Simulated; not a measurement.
# H_O in SnO2 (P4_2/mnm), charge +1, part 2 of 2

How does the lattice of SnO2 (P4_2/mnm) respond to H_O at charge +1, and which states lie at the filling edge? The model is a cell of 72 host atoms with 1 O taken out and 1 H put in.

Plane-wave PAW DFT, r2SCAN; relaxation and single points of a defect supercell at fixed charge in a uniform background.

So far: Starting point; Relaxation, r2SCAN.

### Step 3. Levels and charges at this geometry

Level of this step: plane-wave PAW DFT, r2SCAN; single point of a charged defect supercell on the structure relaxed with r2SCAN; PAW set soft_1.

The relaxed structure is kept and the sampling changed to a 2×2×2 shifted mesh. This run also reports how far each state near the gap is spread.

The sampling is now a 2×2×2 shifted mesh.

Input file qp1.point/input.yaml:

```yaml
crystal:
  checkpoint: "../qp1.relax.run"
  host: checkpoint
total_charge: 1
basis:
  ecutwfc: 500
  xc_grid: 2
hamiltonian:
  xc: r2scan
  pseudopotentials: { kind: paw, paw: { folder: soft_1 } }
kpoints:
  mp_grid: { grid: [2, 2, 2], shift: [0.5, 0.5, 0.5] }
scf:
  occupations: { method: fermi_dirac, width: 0.01 }
  max_iter: 100
output:
  forces: true
  eigenvalues: true
  charged_corrections:
    epsilon: [4.6, 4.6, 4.91]
    static_epsilon: [13.48, 13.48, 10.42]
    defect_position: [0.402971, 0.597029, 0.5]
  eigenstates: { localisation: true }
  populations: true
  band_densities: [{ bands: [v1, v1] }, { bands: [c1, c1] }]
  write_density: true
  write_potential: true
  volumetric_format: npy
checkpoint:
  read: "../qp1.relax.run"
  write: "../qp1.point.run"
  compress: false
  write_wavefunctions: false
  write_every: 100000
```

The run is started by

```console
dft run input.yaml --threads 4 --pin off --max-ram 15073MiB --backend cpu --events-out ev --progress --plain --runs-dir out
```

Numbers of over 12 decimals in the logs are rounded to 6 here.

Log:

```text
[...]
crystal.checkpoint: the structure is that of <dir>, a `relax` run, at its step 6: its result, under r2scan at a charge of 1 e; 72 atoms read, 0 with a starting moment; crystal.structure_sha256 for this input is
[...]
Crystal: 72 atoms, lattice volume = 869.415 Å³
Basis set: ecut = 500 eV, 22119 PW (Γ), exchange–correlation on 144×144×144 points (8 copies of the dense FFT grid, shifted against one another)
Bands: 381, of which v1, the nominal top of the filled ones, is band 309 counted from 1 (308 counted from 0)
Symmetry: 1 space group operations
[...]
k-points: 4 of 8 (time reversal used)
[...]
Stability of the state it starts from, as read at its close in the unpolarized treatment: not read negative (Ritz values of 1 − χ₀K, real part plus size of imaginary part, from 1.1 to 1.8, by its mixing steps under no symmetry)
[...]
SCF iter   5: F=-171687.656562 eV  HF=-171687.656562 eV  |F-HF|=1.32e-8  |Δ(HF+E_count)|=   1.09e-8  Δρ=3.13e-6  dr2=6.26e-8  dr2_τ=7.11e-9  ethr=1.62e-11  ⟨swp⟩=13.0  Hψ=10702  notcnv=0
SCF 1 converged in 5 iterations: F = -171687.656562 eV  dr2 = 6.26e-8
[...]
SCF converged after 5 iterations
Free energy (F): -171687.656562 eV
[...]
Internal energy: -171687.656562 eV  (E = F + TS)
E sigma→0 (E₀):  -171687.656562 eV
Fermi energy:    10.203696 eV
[...]
--- Forces (eV/Å), atoms counted from 1 ---
  atom   1  Sn    -0.00175718    -0.00253624    -0.00824854
  atom   2  Sn    -0.00065238    -0.00040463    -0.00045708
  [... 22 atoms left out ...]
  atom  25  Sn     0.00859204    -0.00761987     0.00123191
  [... 2 atoms left out ...]
  atom  28  H     -0.00002410     0.00063399     0.00048022
  atom  29  O      0.00306178    -0.00637000    -0.00449825
  atom  30  O     -0.00229897     0.00547954    -0.00286314
  [... 4 atoms left out ...]
  atom  35  O     -0.00721172     0.00324500     0.00385131
  atom  36  O      0.00605483    -0.00272934     0.00305758
  [... 8 atoms left out ...]
  atom  45  O     -0.00007992    -0.00163807     0.00037471
  [... 16 atoms left out ...]
  atom  62  Sn     0.00936106     0.00456579    -0.00546049
  [... 5 atoms left out ...]
  atom  68  Sn    -0.00283415    -0.00679875     0.00494031
  [... 2 atoms left out ...]
  atom  71  O     -0.00743965     0.00122835    -0.00413131
  [... 1 atom left out ...]
  max |Σ_I F_I| component: 9.76e-4 eV/Å
[...]
F Makov-Payne    = n/a  (the rows are of the electrons' constant alone; dft place-levels tells what screens the charge)
[...]
--- Band table (eV) ---
[...]
[... further k-points left out ...]
--- Löwdin populations: 72 sites ---
  site symbol       q [e]
     0     Sn     12.1358
     1     Sn     12.1325
  [... 22 atoms left out ...]
    24     Sn     12.1955
  [... 2 atoms left out ...]
    27      H      1.2801
    28      O      6.8504
    29      O      6.8503
  [... 4 atoms left out ...]
    34      O      6.8503
    35      O      6.8504
  [... 8 atoms left out ...]
    44      O      6.8442
  [... 16 atoms left out ...]
    61     Sn     12.1991
  [... 5 atoms left out ...]
    67     Sn     12.1989
  [... 2 atoms left out ...]
    70      O      6.8547
  [... 1 atom left out ...]
  spilling = 0.004971 (of n_electrons = 618.000000)
--- Band densities, each state counted as filled ---
  window                                       electrons  max residual (eV)  cut levels
  bands: [v1, v1]                               2.000000             2.1e-9           0
  bands: [c1, c1]                               2.000000             2.5e-4           0
```

Elapsed: 2.3 min, on 4 threads of Arm Neoverse V2, shared host; peak memory 7.1 GiB; 9 min of CPU time.

The column dr2 measures how far the density is from self-consistency, as an energy; F and HF (Harris–Foulkes) agree once it is small.

Under r2SCAN at a 2×2×2 shifted mesh the largest force component on this structure is 0.01 eV/Å.

From eigenstates.tsv, first k-point; energies on the run's zero. The participation number counts the atoms that a state is spread over, of 72; bands count from 0.

```tsv
spin	band	energy (eV)	occupation	participation	largest share on	share
both	303	8.256	2.00	34.1	O64	0.06
both	304	8.287	2.00	32.0	O9	0.06
both	305	8.347	2.00	29.0	O5	0.07
both	306	8.353	2.00	31.0	O42	0.06
both	307	8.372	2.00	35.4	O57	0.05
both	308	8.681	2.00	44.9	O69	0.03
both	309	11.808	0.00	68.8	Sn1	0.02
both	310	12.524	0.00	20.8	Sn25	0.15
both	311	12.790	0.00	17.9	Sn68	0.12
both	312	13.463	0.00	63.4	Sn62	0.03
both	313	13.669	0.00	63.3	Sn2	0.03
```

Under r2SCAN at the first k-point of a 2×2×2 shifted mesh, the highest filled state is spread over 45 of 72 atoms, and the lowest empty one, 3.13 eV above it, is spread over 69 of 72 atoms.

Valence electrons by atom (Löwdin), nearest atoms first, with the excess over far atoms of the same element, which can also hold differences between inequivalent host sites (the log counts sites from 0):

```tsv
atom	distance from the centre (Å)	electrons	excess
H28	0.02	1.280	-
Sn68	2.13	12.199	0.066
Sn62	2.14	12.199	0.066
Sn25	2.15	12.195	0.063
O45	2.57	6.844	-0.013
O35	2.86	6.850	-0.007
O36	2.86	6.850	-0.007
O30	2.86	6.850	-0.007
```

Smooth density of the highest filled band in the ab plane at fractional z = 0.500, through the centre, with atoms of Sn and O and H within 0.45 Å of it.

Values in units of 1e-2 Å⁻³, 13 rows by 16 columns, each cell a mean:
```
0.1 1.1 1.2 0.1 0.0 0.1 0.1 0.0 0.2 2.1 3.3 0.3 0.0 0.0 0.1 0.0
0.6 2.1 0.4 0.1 0.0 0.0 0.0 0.1 1.4 4.9 1.3 0.2 0.0 0.0 0.0 0.0
0.1 0.2 0.0 0.0 0.0 0.0 0.0 0.0 0.2 0.4 0.1 0.0 0.0 0.0 0.0 0.0
0.0 0.0 0.0 0.0 0.0 0.0 0.0 0.0 0.0 0.0 0.0 0.0 0.0 0.0 0.2 0.2
0.2 0.0 0.0 0.0 0.0 0.0 0.1 0.1 0.0 0.0 0.0 0.0 0.0 0.2 2.6 2.5
0.1 0.0 0.0 0.0 0.0 0.0 0.2 0.1 0.0 0.0 0.0 0.0 0.1 1.6 4.3 0.8
0.0 0.7 0.9 0.1 0.0 0.0 0.0 0.0 0.0 0.3 0.4 0.1 0.0 0.2 0.4 0.0
0.9 4.7 3.1 0.2 0.0 0.0 0.0 0.0 0.5 2.0 1.2 0.1 0.0 0.0 0.0 0.1
0.9 2.7 0.1 0.0 0.0 0.0 0.0 0.0 0.3 0.8 0.0 0.0 0.0 0.0 0.0 0.1
0.1 0.1 0.0 0.0 0.0 0.0 0.0 0.0 0.0 0.0 0.0 0.0 0.0 0.0 0.0 0.0
0.1 0.0 0.0 0.0 0.0 0.0 0.8 0.7 0.1 0.0 0.0 0.0 0.0 0.0 0.8 0.8
0.2 0.0 0.0 0.0 0.1 1.2 4.6 2.4 0.2 0.0 0.0 0.0 0.1 1.2 4.5 2.3
0.0 0.1 0.1 0.0 0.1 1.0 2.0 0.1 0.0 0.1 0.2 0.1 0.1 0.9 1.8 0.1
```
Columns run along a (9.5 Å), rows up along b (9.5 Å). Atoms in or near the plane, at fractional coordinates: Sn at (0.25, 0.25), O at (0.10, 0.40), O at (0.40, 0.10), Sn at (0.24, 0.76), O at (0.09, 0.91), H at (0.40, 0.60), Sn at (0.75, 0.25), O at (0.59, 0.41), O at (0.90, 0.10), Sn at (0.75, 0.75), O at (0.60, 0.90), O at (0.90, 0.60).

Smooth density of the lowest empty band in the ab plane at fractional z = 0.500, through the centre, with atoms of Sn and O and H within 0.45 Å of it.

Values in units of 1e-2 Å⁻³, 13 rows by 16 columns, each cell a mean:
```
 0.2  1.4  0.4  0.0  0.1  0.1  0.1  0.1  0.2  1.5  0.5  0.0  0.1  0.1  0.1  0.1
 0.2  1.5  0.4  0.3  0.4  0.3  0.1  0.0  0.2  1.5  0.6  0.2  0.4  0.2  0.1  0.0
 0.0  0.1  0.3  0.3  0.3  0.6  0.2  0.0  0.0  0.1  0.3  0.3  0.2  0.5  0.2  0.0
 0.0  0.2  0.5  0.3  0.3  0.9  0.4  0.1  0.0  0.1  0.5  0.2  0.1  0.5  0.1  0.0
 0.0  0.1  0.2  0.5  0.7  1.0  1.7  0.6  0.1  0.1  0.2  0.4  0.4  0.2  1.0  0.4
 0.1  0.1  0.1  0.1  0.2  0.6  2.3  0.9  0.2  0.1  0.1  0.1  0.1  0.2  1.8  0.6
 0.1  0.3  0.1  0.0  0.0  0.1  0.2  0.3  0.1  0.1  0.1  0.0  0.0  0.0  0.1  0.1
 0.3  2.5  0.6  0.1  0.1  0.1  0.1  0.1  0.2  2.3  0.8  0.1  0.2  0.1  0.1  0.1
 0.1  0.5  0.3  0.4  0.5  0.4  0.1  0.0  0.1  0.5  0.2  0.4  0.5  0.4  0.2  0.0
 0.0  0.1  0.4  0.1 -0.1  0.5  0.2  0.0  0.0  0.1  0.5  0.1 -0.1  0.5  0.2  0.0
 0.0  0.1  0.4  0.5  0.4  0.3  0.1  0.1  0.0  0.1  0.4  0.5  0.4  0.3  0.2  0.1
 0.0  0.1  0.1  0.2  0.2  0.3  2.0  0.8  0.0  0.1  0.1  0.2  0.2  0.3  2.2  0.9
 0.1  0.1  0.0  0.0  0.0  0.1  0.5  0.2  0.1  0.1  0.0  0.0  0.0  0.1  0.6  0.2
```
Columns run along a (9.5 Å), rows up along b (9.5 Å). Atoms in or near the plane, at fractional coordinates: Sn at (0.25, 0.25), O at (0.10, 0.40), O at (0.40, 0.10), Sn at (0.24, 0.76), O at (0.09, 0.91), H at (0.40, 0.60), Sn at (0.75, 0.25), O at (0.59, 0.41), O at (0.90, 0.10), Sn at (0.75, 0.75), O at (0.60, 0.90), O at (0.90, 0.60).

Electrostatic potential energy in the ab plane at fractional z = 0.500, through the centre, with atoms of Sn and O and H within 0.45 Å of it. With pseudopotentials it is smooth inside the atoms' cores, unlike the true potential.

Values in eV, 13 rows by 16 columns, each cell a mean:
```
  4 -17  -2  14  14  14  13  12   6 -15  -3  15  15  15  13  12
  4 -22 -11   1   0   9  13  14   6 -22 -12   5   2   9  13  14
 15  10  -6  -5  -4  -8  11  15  15  11  -1  -9  -3 -10  10  15
 15  12  -6  -5  -2  -9  10  14  15  12  -3  -6   3 -12  10  15
 15  13   9  -1  -2   7   0  10  14  13   9  -1  -4  -1 -17   0
 12  13  14  14  13  11  -7   7  11  13  14  14  14   3 -22  -7
 10   4  12  16  15  14  12  11   9   2  11  16  16  15  12  10
  1 -27 -13  12  12  13  13  13  -1 -27 -13  12  12  13  13  13
 12  -5  -3  -8 -10   2  12  15  12  -3  -1  -8 -10   1  12  15
 16  12  -6   0   9 -13  10  15  16  12  -6   0  10 -14  10  15
 15  13   2 -12 -10  -5   2  12  15  13   3 -12 -10  -5   2  12
 13  13  12   9   9  -4 -27  -9  13  13  12   9   9  -3 -27 -10
 11  12  15  15  15  11  -5   4  10  12  15  15  15  11  -4   4
```
Columns run along a (9.5 Å; values clipped at the 3rd and 97th percentile), rows up along b (9.5 Å). Atoms in or near the plane, at fractional coordinates: Sn at (0.25, 0.25), O at (0.10, 0.40), O at (0.40, 0.10), Sn at (0.24, 0.76), O at (0.09, 0.91), H at (0.40, 0.60), Sn at (0.75, 0.25), O at (0.59, 0.41), O at (0.90, 0.10), Sn at (0.75, 0.75), O at (0.60, 0.90), O at (0.90, 0.60).

### Step 4. What came out

| Quantity | Value |
| --- | --- |
| charge | +1 |
| total moment | none, the run has no spin polarisation |
| energy gained in the first finished relaxation of this state as set up | 1.77 eV, from the randomly displaced start |
| largest displacement from the ideal sites | 0.09 Å |
| neighbours of H28 | Sn 2.12, Sn 2.12, Sn 2.17, O 2.55, O 2.87, O 2.87, O 2.87, O 2.87, O 2.87, O 2.87, O 2.88, O 2.88 Å |
| move of H28 off its site | 0.02 Å |
| highest filled state at the first k-point | spread over 45 of 72 atoms |
| lowest empty state at the first k-point | 3.13 eV above it, spread over 69 of 72 atoms |

At charge +1 the cell relaxes by 1.77 eV from its start (a figure that depends in part on that start) in its first finished relaxation; after the last one (r2SCAN) atoms stand up to 0.09 Å from the ideal sites; at the first k-point the highest filled state is spread over 45 of 72 atoms and the lowest empty one lies 3.13 eV above it. The energy fell by 1.765 eV from the randomly displaced start; against the sites as typed, Sn25 ends farthest off, by 0.09 Å, once the mean shift is taken out. What this leaves open: r2SCAN makes the gap too small and tends to spread out bound carriers; spin–orbit coupling, which can matter with heavy atoms, is left out.

[Logs are printed without paths, hosts, clocks, repeated set-up lines and the standing remarks that a program may print on its own settings, such as how far it seeks lower states.]

[Hosts, paths, dates, database ids (printed as entryN), source tags and the programs' standing remarks are cut or masked in the printed files.]

[A defect's name tells the site on which it was built; relaxed atoms can leave that site.]

[For some hosts the program warned that the k-mesh of the response run may be too coarse for force constants and the static dielectric constant; such warnings are not shown here.]
